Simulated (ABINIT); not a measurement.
AlAs (F-43m): refractive index against wavelength

The refractive index of AlAs (F-43m) below the direct gap (2.04 eV on the mesh) is read from one computed spectrum, n = √(Re ε).

Cell: a, b, c = 4.003, 4.003, 4.003 Å (primitive vectors), 2 atoms.

Method: ABINIT 10.8.3, PBE, independent particles, k-mesh 11×11×11, Lorentzian half width 0.05 eV.

Launch of the response step: `optic optic.abi`. The run took 34 s, its band step included, on 4 threads of AMD EPYC 9R45 96-Core Processor (Zen 5) (shared host).

```tsv
wavelength (nm)	photon energy E (eV)	n
3000	0.413	3.1577
2000	0.620	3.1754
1550	0.800	3.1974
1310	0.946	3.2202
1064	1.165	?
850	1.459	3.3449
```

In the single-oscillator model n² − 1 = E₀E_d/(E₀² − E²), so 1/(n² − 1) = E₀/E_d − E²/(E₀E_d) is linear in E².

Working, on the rows shown:

| x = E² (eV²) | y = 1/(n² − 1) |
| --- | --- |
| 0.170801 | 0.111469 |
| 0.384302 | 0.110094 |
| 0.639837 | 0.10842 |
| 0.895757 | 0.106727 |
| 2.12762 | 0.0981513 |

Means: x̄ = 0.84366, ȳ = 0.10697. Σ(x − x̄)(y − ȳ) = -0.01609, Σ(x − x̄)² = 2.357. Slope = -0.01609 / 2.357 = -0.006829; intercept = ȳ − slope · x̄ = 0.11273. Turned back into n, the line misses the rows shown by at most 0.0015.

Task: Predict the last column of the withheld row from the fit.

Result: At x = 1.3578 the line gives y = 0.10346, that is 3.2658. The run gave 3.2638, so the interpolation is off by 0.002, 1.1 % of the range in the table.

Refitted with all rows, the slope is -0.006806 and the intercept 0.11274. These give E₀ = √(intercept/−slope) = 4.07 eV and E_d = E₀/intercept = 36.1 eV; E₀ is 2.0 times the direct gap. The electronic limit at long wavelengths, without lattice vibrations, is n = √(1 + 1/intercept) = 3.142. Excitons are left out and so are local fields; PBE gaps are as a rule too small. The values come from a sum over the points of one k-mesh and carry its error, which grows as the direct gap shrinks. Spin-orbit coupling is left out.

[Logs are printed without paths, hosts, clocks, repeated set-up lines and the standing remarks that a program may print on its own settings, such as how far it seeks lower states.]
